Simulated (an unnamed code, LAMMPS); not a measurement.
## Hybrid functionals on Al2O3 with crystalline order left by the classical run (155 atoms)

What does exact exchange change in Al2O3 with crystalline order left by the classical run (155 atoms)?

Method: Kohn-Sham DFT, PBE, PAW (set soft_2), plane waves, in the unnamed code.

Measured values to set the calculation against. The mean number of oxygen atoms around aluminium in anodized alumina glass was determined from the peak areas of a solid-state aluminium NMR spectrum (“Structure of alumina glass”, 2022, PMC8752723): number of O about Al 4.73.

**1. The structure**

The cell holds 155 atoms: 62 Al and 93 O. Cell: a = 11.819 Å, b = 11.819 Å, c = 11.819 Å, α = 90.0°, β = 90.0°, γ = 90.0°. 155 atoms (62 Al, 93 O) placed at random at 3.18 g/cm³, melted at 5000 K for 10 ps at fixed volume with the Morse and Coulomb pair potential with partial charges (Pedone, Malavasi, Menziani, Cormack and Segre, J. Phys. Chem. B 110, 11780 (2006)). Quenched from 5000 K to 300 K at 20 K/ps and fixed volume, held 5 ps, then minimised at fixed cell.

Limits known from the start: The quench rate of 20 K/ps is orders of magnitude faster than experiment, which tends to freeze in extra defects. The starting topology of bonds comes from the classical model, and needn't be the one that DFT or experiment would give. Sampling is at Γ alone, for a cell whose shortest periodic width is 12 Å.

**2. The classical run that made the cell**

A classical potential makes the cell.

This step: classical MD, Morse and Coulomb pair potential with partial charges (Pedone, Malavasi, Menziani, Cormack and Segre, J. Phys. Chem. B 110, 11780 (2006)) (LAMMPS 22 Jul 2025 - Update 4).

in.lmp reads:

```
# melt-quench of Al62O93
units metal
atom_style charge
boundary p p p
region box block 0 11.8191 0 11.8191 0 11.8191
create_box 2 box
mass 1 26.9815   # Al
mass 2 15.9990   # O
create_atoms 1 random 62 207889 NULL overlap 1.5 maxtry 2000
create_atoms 2 random 93 207896 NULL overlap 1.5 maxtry 2000
pair_style hybrid/overlay pedone 5.5 coul/long 8.0
pair_coeff * * coul/long
pair_coeff 1 2 pedone 0.361581 1.900442 2.164818 0.9   # Al-O
pair_coeff 2 2 pedone 0.042395 1.379316 3.618701 22   # O-O
set type 1 charge 1.8
set type 2 charge -1.2
kspace_style pppm 1.0e-4
neigh_modify delay 0 every 1 check yes
thermo_style custom step time temp pe press density
thermo_modify norm yes
timestep 0.002
thermo 100
min_style cg
minimize 1e-4 1e-4 200 2000
reset_timestep 0
velocity all create 5000 207890 mom yes dist gaussian
fix lim all nve/limit 0.05
fix lan all langevin 5000 5000 0.2 207891 zero yes
thermo 500
run 1000 post no
unfix lim
unfix lan
thermo 833
fix md all nvt temp 5000 5000 0.2
run 5000 post no
unfix md
thermo 11750
fix md all nvt temp 5000 300 0.2
run 117500 post no
unfix md
thermo 1250
fix md all nvt temp 300 300 0.2
run 2500 post no
unfix md
thermo 100
min_style cg
minimize 0 1e-3 2000 20000
write_dump all custom glass.dump id type xs ys zs modify sort id
```

Command:

```bash
lmp -in in.lmp -log none -nocite
```

Numbers of over 12 decimals in the logs are rounded to 6 here.

What it wrote:

```text
LAMMPS (22 Jul 2025 - Update 4)
Created orthogonal box = (0 0 0) to (11.8191 11.8191 11.8191)
Created 62 atoms
Created 93 atoms
PPPM initialization ...
  G vector (1/distance) = 0.37487379
  grid = 12 12 12
  estimated relative force accuracy = 8.2026049e-05
   Step          Time           Temp          PotEng         Press         Density
         0   0              0             -2.7798141      839613.08      3.1789768
        79   0.158          0             -13.492834     -26978.816      3.1789768
Minimization stats:
  Stopping criterion = energy tolerance
  Energy initial, next-to-last, final =
     -2.77981405509101   -13.491534592454  -13.4928342935893
  Force two-norm initial, final = 355.09458 2.2779273
  Iterations, force evaluations = 79 102
   Step          Time           Temp          PotEng         Press         Density
         0   0              5000          -13.492834      37411.602      3.1789768
       500   1              2083.1947     -13.259513      16161.68       3.1789768
      1000   2              2272.6725     -13.207994     -12121.619      3.1789768
   Step          Time           Temp          PotEng         Press         Density
[... 2 lines left out ...]
      2499   4.998          4834.6228     -12.752727      117447.88      3.1789768
      3332   6.664          4807.6416     -12.769076      32358.956      3.1789768
      4165   8.33           5040.2672     -12.727144      107390.06      3.1789768
      4998   9.996          4822.5901     -12.706186      87451.491      3.1789768
      5831   11.662         4922.1464     -12.811271      60558.622      3.1789768
[... 1 line left out ...]
   Step          Time           Temp          PotEng         Press         Density
[... 12 lines left out ...]
   Step          Time           Temp          PotEng         Press         Density
[... 2 lines left out ...]
    125000   250            297.43792     -13.586144     -138803.36      3.1789768
    126000   252            315.99581     -13.583609     -136178.47      3.1789768
   Step          Time           Temp          PotEng         Press         Density
    126000   252            315.99581     -13.583609     -136178.47      3.1789768
    126010   252.02         315.99581     -13.624586     -148256.4       3.1789768
Minimization stats:
  Stopping criterion = linesearch alpha is zero
  Energy initial, next-to-last, final =
     -13.5836094632001  -13.6245861763776  -13.6245861763776
  Force two-norm initial, final = 14.445993 0.71620669
  Iterations, force evaluations = 10 55
```

**3. Plane-wave single point**

The first run fixes the reference, at a cutoff of 420 eV.

input.yaml reads:

```yaml
crystal:
  lattice:
    - [11.8191, 0.0, 0.0]
    - [0.0, 11.8191, 0.0]
    - [0.0, 0.0, 11.8191]
  atoms:
    - { symbol: Al, position: [0.54048, 0.42766, 0.32118] }
    - { symbol: Al, position: [0.3961, 0.69816, 0.08341] }
    - { symbol: Al, position: [0.40388, 0.30223, 0.48149] }
    - { symbol: Al, position: [0.49342, 0.46169, 0.00317] }
    - { symbol: Al, position: [0.39738, 0.55941, 0.50078] }
    - { symbol: Al, position: [0.59919, 0.84911, 0.16048] }
    - { symbol: Al, position: [0.54586, 0.69808, 0.66292] }
    - { symbol: Al, position: [0.76837, 0.81614, 0.56243] }
    - { symbol: Al, position: [0.53253, 0.17779, 0.00677] }
    - { symbol: Al, position: [0.39228, 0.82651, 0.51256] }
    - { symbol: Al, position: [0.88374, 0.68638, 0.75936] }
    - { symbol: Al, position: [0.75166, 0.30729, 0.06125] }
    - { symbol: Al, position: [0.1603, 0.94416, 0.24468] }
    - { symbol: Al, position: [0.11336, 0.80708, 0.83436] }
    - { symbol: Al, position: [0.39215, 0.45406, 0.75237] }
    - { symbol: Al, position: [0.50387, 0.20524, 0.6729] }
    - { symbol: Al, position: [0.92628, 0.04734, 0.46705] }
    - { symbol: Al, position: [0.15392, 0.85859, 0.50073] }
    - { symbol: Al, position: [0.23494, 0.44647, 0.33505] }
    - { symbol: Al, position: [0.15331, 0.20345, 0.25352] }
    - { symbol: Al, position: [0.79675, 0.18201, 0.66259] }
    - { symbol: Al, position: [0.92879, 0.04325, 0.88388] }
    - { symbol: Al, position: [0.38445, 0.06775, 0.16461] }
    - { symbol: Al, position: [0.66475, 0.53668, 0.15416] }
    - { symbol: Al, position: [0.91196, 0.34455, 0.1904] }
    - { symbol: Al, position: [0.54148, 0.93268, 0.66267] }
    - { symbol: Al, position: [0.01356, 0.58169, 0.2615] }
    - { symbol: Al, position: [0.28232, 0.90969, 0.9908] }
    - { symbol: Al, position: [0.1259, 0.5569, 0.83485] }
    - { symbol: Al, position: [0.63188, 0.17953, 0.24876] }
    - { symbol: Al, position: [0.64807, 0.56999, 0.84132] }
    - { symbol: Al, position: [0.13857, 0.444, 0.58192] }
    [... 117 atom lines left out ...]
    - { symbol: O, position: [0.61306, 0.56732, 0.31303] }
    - { symbol: O, position: [0.38653, 0.05853, 0.33446] }
    - { symbol: O, position: [0.86109, 0.8207, 0.04013] }
    - { symbol: O, position: [0.76639, 0.42528, 0.15628] }
    - { symbol: O, position: [0.1653, 0.07136, 0.33021] }
    - { symbol: O, position: [0.14808, 0.55655, 0.67098] }
kpoints:
  mp_grid: { grid: [1, 1, 1] }
hamiltonian:
  xc: pbe
scf:
  occupations: { method: fixed }
output:
  forces: true
  stress: true
  populations: true
  dos:
    method: { smearing: { sigma: 0.08 } }
    de: 0.1
    projected: { site_lists: { Al: [Al], O: [O] } }
  eigenvalues: true
  write_density: true
  write_potential: true
  volumetric_format: npy
```

Command:

```bash
dft run input.yaml --threads 4 --pin off --max-ram 8192MiB --backend cpu --events-out ev --progress --plain --runs-dir out
```

What it wrote:

```text
Engine: dft, aarch64-unknown-linux-gnu
Pseudopotentials: kind: paw
Pseudopotential: Al, paw, valence charge 3, recommended cutoff 420 eV (normal), Al.paw
Pseudopotential: O, paw, valence charge 6, recommended cutoff 420 eV (normal), O.paw
Functional definition: PBE
  parameter kappa = 0.804
  parameter beta = 0.066725
  exchange = pbe_x(kappa = kappa, mu = beta*pi^2/3)
  correlation = pbe_c(beta = beta)
Crystal: 155 atoms, lattice volume = 1651.023 Å³
Basis set: ecut = 420 eV, 32423 PW (Γ), exchange–correlation on 160×160×160 points (8 copies of the dense FFT grid, shifted against one another)
Bands: 527, of which v1, the nominal top of the filled ones, is band 372 counted from 1 (371 counted from 0)
Symmetry: 1 space group operations
Space group: P1 (ITA 1), of the structure as read, at distance tolerance 1.2e-4 Å
k-points: 1
Non-local potential: Al, projectors of the file, l = 0: 2, l = 1: 2, l = 2: 1
Non-local potential: O, projectors of the file, l = 0: 2, l = 1: 2, l = 2: 1
PAW form: soft (Blöchl's): semilocal exchange-correlation on the pseudo side does not see the compensation charge
PAW one-centre angular grid: Al, 110 points (default); XC on 64 Gauss nodes
PAW one-centre angular grid: O, 110 points (default); XC on 64 Gauss nodes
Initial density: superposition of atomic densities (neutral atoms: chi_scale 0, normalization atom), corrected by the library's trained network
Initial wavefunctions: pseudopotential atomic-orbital guess
Functional: x = pbe(κ = 0.804, μ = 0.219515), c = pbe(β = 0.066725)
SCF iter   1: F=—  HF=-86310.608633 eV  |F-HF|=—  |Δ(HF+E_count)|=         —  Δρ=2.19e-3  dr2=1.29e-1  ethr=1.77e-3  ⟨swp⟩=5.0  Hψ=1894  notcnv=0  defer=153
preconditioner: auto → Resta (q_TF=auto, 2.389 Å⁻¹)  ε∞=3.5  [insulator: Δε(μ)=3.206 eV  Ē_g=15.752 eV  n_scr=388 (ndim 8)  ℏωp=24.9 eV  f_vac=0.031  ε∞_Penn≈3.5]
SCF iter   2: F=—  HF=-86310.597066 eV  |F-HF|=—  |Δ(HF+E_count)|=   1.16e-2  Δρ=1.18e-3  dr2=2.80e-2  ethr=1.73e-5  ⟨swp⟩=3.0  Hψ=982  notcnv=0  defer=153
SCF iter   3: F=—  HF=-86310.599452 eV  |F-HF|=—  |Δ(HF+E_count)|=   2.39e-3  Δρ=5.02e-4  dr2=6.93e-3  ethr=3.77e-6  ⟨swp⟩=3.0  Hψ=660  notcnv=0  defer=153
SCF iter   4: F=—  HF=-86310.599383 eV  |F-HF|=—  |Δ(HF+E_count)|=   6.95e-5  Δρ=1.52e-4  dr2=4.14e-4  ethr=9.32e-7  ⟨swp⟩=3.0  Hψ=666  notcnv=0  defer=153
SCF iter   5: F=—  HF=-86310.599529 eV  |F-HF|=—  |Δ(HF+E_count)|=   1.46e-4  Δρ=1.05e-4  dr2=1.43e-4  ethr=5.56e-8  ⟨swp⟩=2.0  Hψ=723  notcnv=0  defer=153
SCF iter   6: F=—  HF=-86310.599510 eV  |F-HF|=—  |Δ(HF+E_count)|=   1.92e-5  Δρ=2.32e-5  dr2=1.00e-5  ethr=1.92e-8  ⟨swp⟩=2.0  Hψ=748  notcnv=0  defer=148
SCF iter   7: F=—  HF=-86310.598188 eV  |F-HF|=—  |Δ(HF+E_count)|=   1.32e-3  Δρ=1.34e-5  dr2=2.48e-6  ethr=1.35e-9  ⟨swp⟩=2.0  Hψ=899  notcnv=0  defer=148
SCF iter   8: F=—  HF=-86310.598190 eV  |F-HF|=—  |Δ(HF+E_count)|=   1.99e-6  Δρ=7.98e-6  dr2=8.81e-7  ethr=3.33e-10  ⟨swp⟩=2.0  Hψ=727  notcnv=0  defer=148
SCF iter   9: F=—  HF=-86310.598190 eV  |F-HF|=—  |Δ(HF+E_count)|=   2.07e-7  Δρ=3.04e-6  dr2=1.18e-7  ethr=1.18e-10  ⟨swp⟩=2.0  Hψ=727  notcnv=0  defer=148
SCF iter  10: F=-86310.598190 eV  HF=-86310.598190 eV  |F-HF|=1.39e-8  |Δ(HF+E_count)|=   1.87e-8  Δρ=9.10e-7  dr2=1.30e-8  ethr=1.34e-11  ⟨swp⟩=26.0  Hψ=4838  notcnv=0
SCF 1 converged in 10 iterations: F = -86310.598190 eV  dr2 = 1.30e-8
  greatest PAW one-centre occupation: 0.862 electrons in one spin orbital (limit 2), on the O atom at site 106 (counted from 0), in its partial waves of l = 0
SCF converged after 10 iterations
Free energy (F): -86310.598190 eV
Harris-Foulkes:  -86310.598190 eV  (|F-HF|=1.39e-8)
Internal energy: -86310.598190 eV  (E = F + TS)
E sigma→0 (E₀):  -86310.598190 eV
Fermi energy:    6.051140 eV
--- Per-component energies (eV) ---
  E_band       = -854.851002
  E_kinetic    = 18098.591123
  E_local      = -38803.244526  (includes V_loc(G=0)·N_el)
  E_nonlocal   = 5034.379155
  E_hartree    = 14553.082874
  E_xc         = -9428.021727
  E_vxc        = -10688.779878  (∫ρ·V_xc dr)
  E_paw        = -43724.584327  (= ΣΔE_a)
  E_vpaw       = -3602.194900  (= ΣTr[D̂ρ^β])
  E_aug_tail   = 0.233875  (compensation charges beyond the density's cutoff)
  E_ewald      = -32041.034635
  E_smearing   = -0.000000  (= −TS)
  E_closure    = -0.000000  (closes the sum)
  Σ components = -86310.598190   (vs F -86310.598190, Δ=0.00e0)
--- Forces (eV/Å), atoms counted from 1 ---
  atom   1  Al    -0.25952770     0.39278185    -0.12412206
  atom   2  Al     0.29625300    -0.28790004     0.28153901
  atom   3  Al     0.11955207     0.13484272     0.64670336
  atom   4  Al     0.33973362     0.24674020     0.25649145
  atom   5  Al    -0.20625065     0.51680532    -0.05620163
  atom   6  Al     0.38105190    -0.40197592     0.73747409
  atom   7  Al    -0.48901155     0.56324081    -0.32230971
  atom   8  Al     0.10033308     0.03245666    -0.09355069
  atom   9  Al     0.11041387    -0.08606896    -0.63100055
  atom  10  Al     0.44159504    -0.17685155    -0.02733630
  atom  11  Al    -0.17747401     0.05249572    -0.25983774
  atom  12  Al    -0.04536477     0.32782854     0.28206965
  atom  13  Al     0.28604282     0.11508735     0.23092302
  atom  14  Al    -0.13411006    -0.23583063    -0.94755500
[...]
atom 154  O     -0.37666118    -0.12498326     0.13942520
  atom 155  O     -0.30285593     0.67576898     0.91250752
  max |Σ_I F_I| component: 1.91e-4 eV/Å
--- Stress (GPa, compression-positive) ---
       -2.494982       0.519547       0.713533
        0.519548      -4.060439       1.212665
        0.713529       1.212665      -2.922774
  P = ⅓ Tr σ = -3.1594 GPa (-31.594 kbar)
--- Band table (eV) ---
  k-point 0: bands = ["-13.5678", "-13.3298", "-13.3149", "-13.1770", [... 511 levels ...], "16.8352", "16.8526", "16.8652", "16.9005", "16.9270", "16.9488", "16.9967", "17.0162", "17.0541", "17.0808", "17.0952", "17.1134"]
--- Löwdin populations: 155 sites ---
  site symbol       q [e]
     0     Al      1.6966
     1     Al      1.6354
     2     Al      1.6907
[...]
154      O      6.8458
  spilling = 0.008187 (of n_electrons = 744.000000)
```

Elapsed: 54 s, on 4 threads of Arm Neoverse V1, shared host; peak memory 2.4 GiB.

In the SCF lines HF is the Harris–Foulkes energy and dr2 the Hartree energy of the density residual, in eV; the loop may stop once dr2 is under the threshold and the program's other checks hold. Hψ counts applications of the Hamiltonian.

The run gave:

```
free energy                                      : -86310.5982 eV
free energy per atom                             : -556.8426 eV/atom
SCF cycles                                       : 10
pressure                                         : -3.159 GPa
r.m.s. force component                           : 0.4089 eV/Å
longest force                                    : 1.54 eV/Å
Fermi energy                                     : 6.051 eV
gap (highest filled to lowest empty level) : 3.159 eV
spilling of the projection                       : 0.008187
```

The r.m.s. force component of 0.41 eV/Å and the pressure of -3.2 GPa set the scale for the differences below.

(Part 1 of 3 ends here.)

[Logs are printed without paths, hosts, clocks, repeated set-up lines and the standing remarks that a program may print on its own settings, such as how far it seeks lower states.]

[Hosts, paths, dates, database ids (printed as entryN), source tags and the programs' standing remarks are cut or masked in the printed files.]
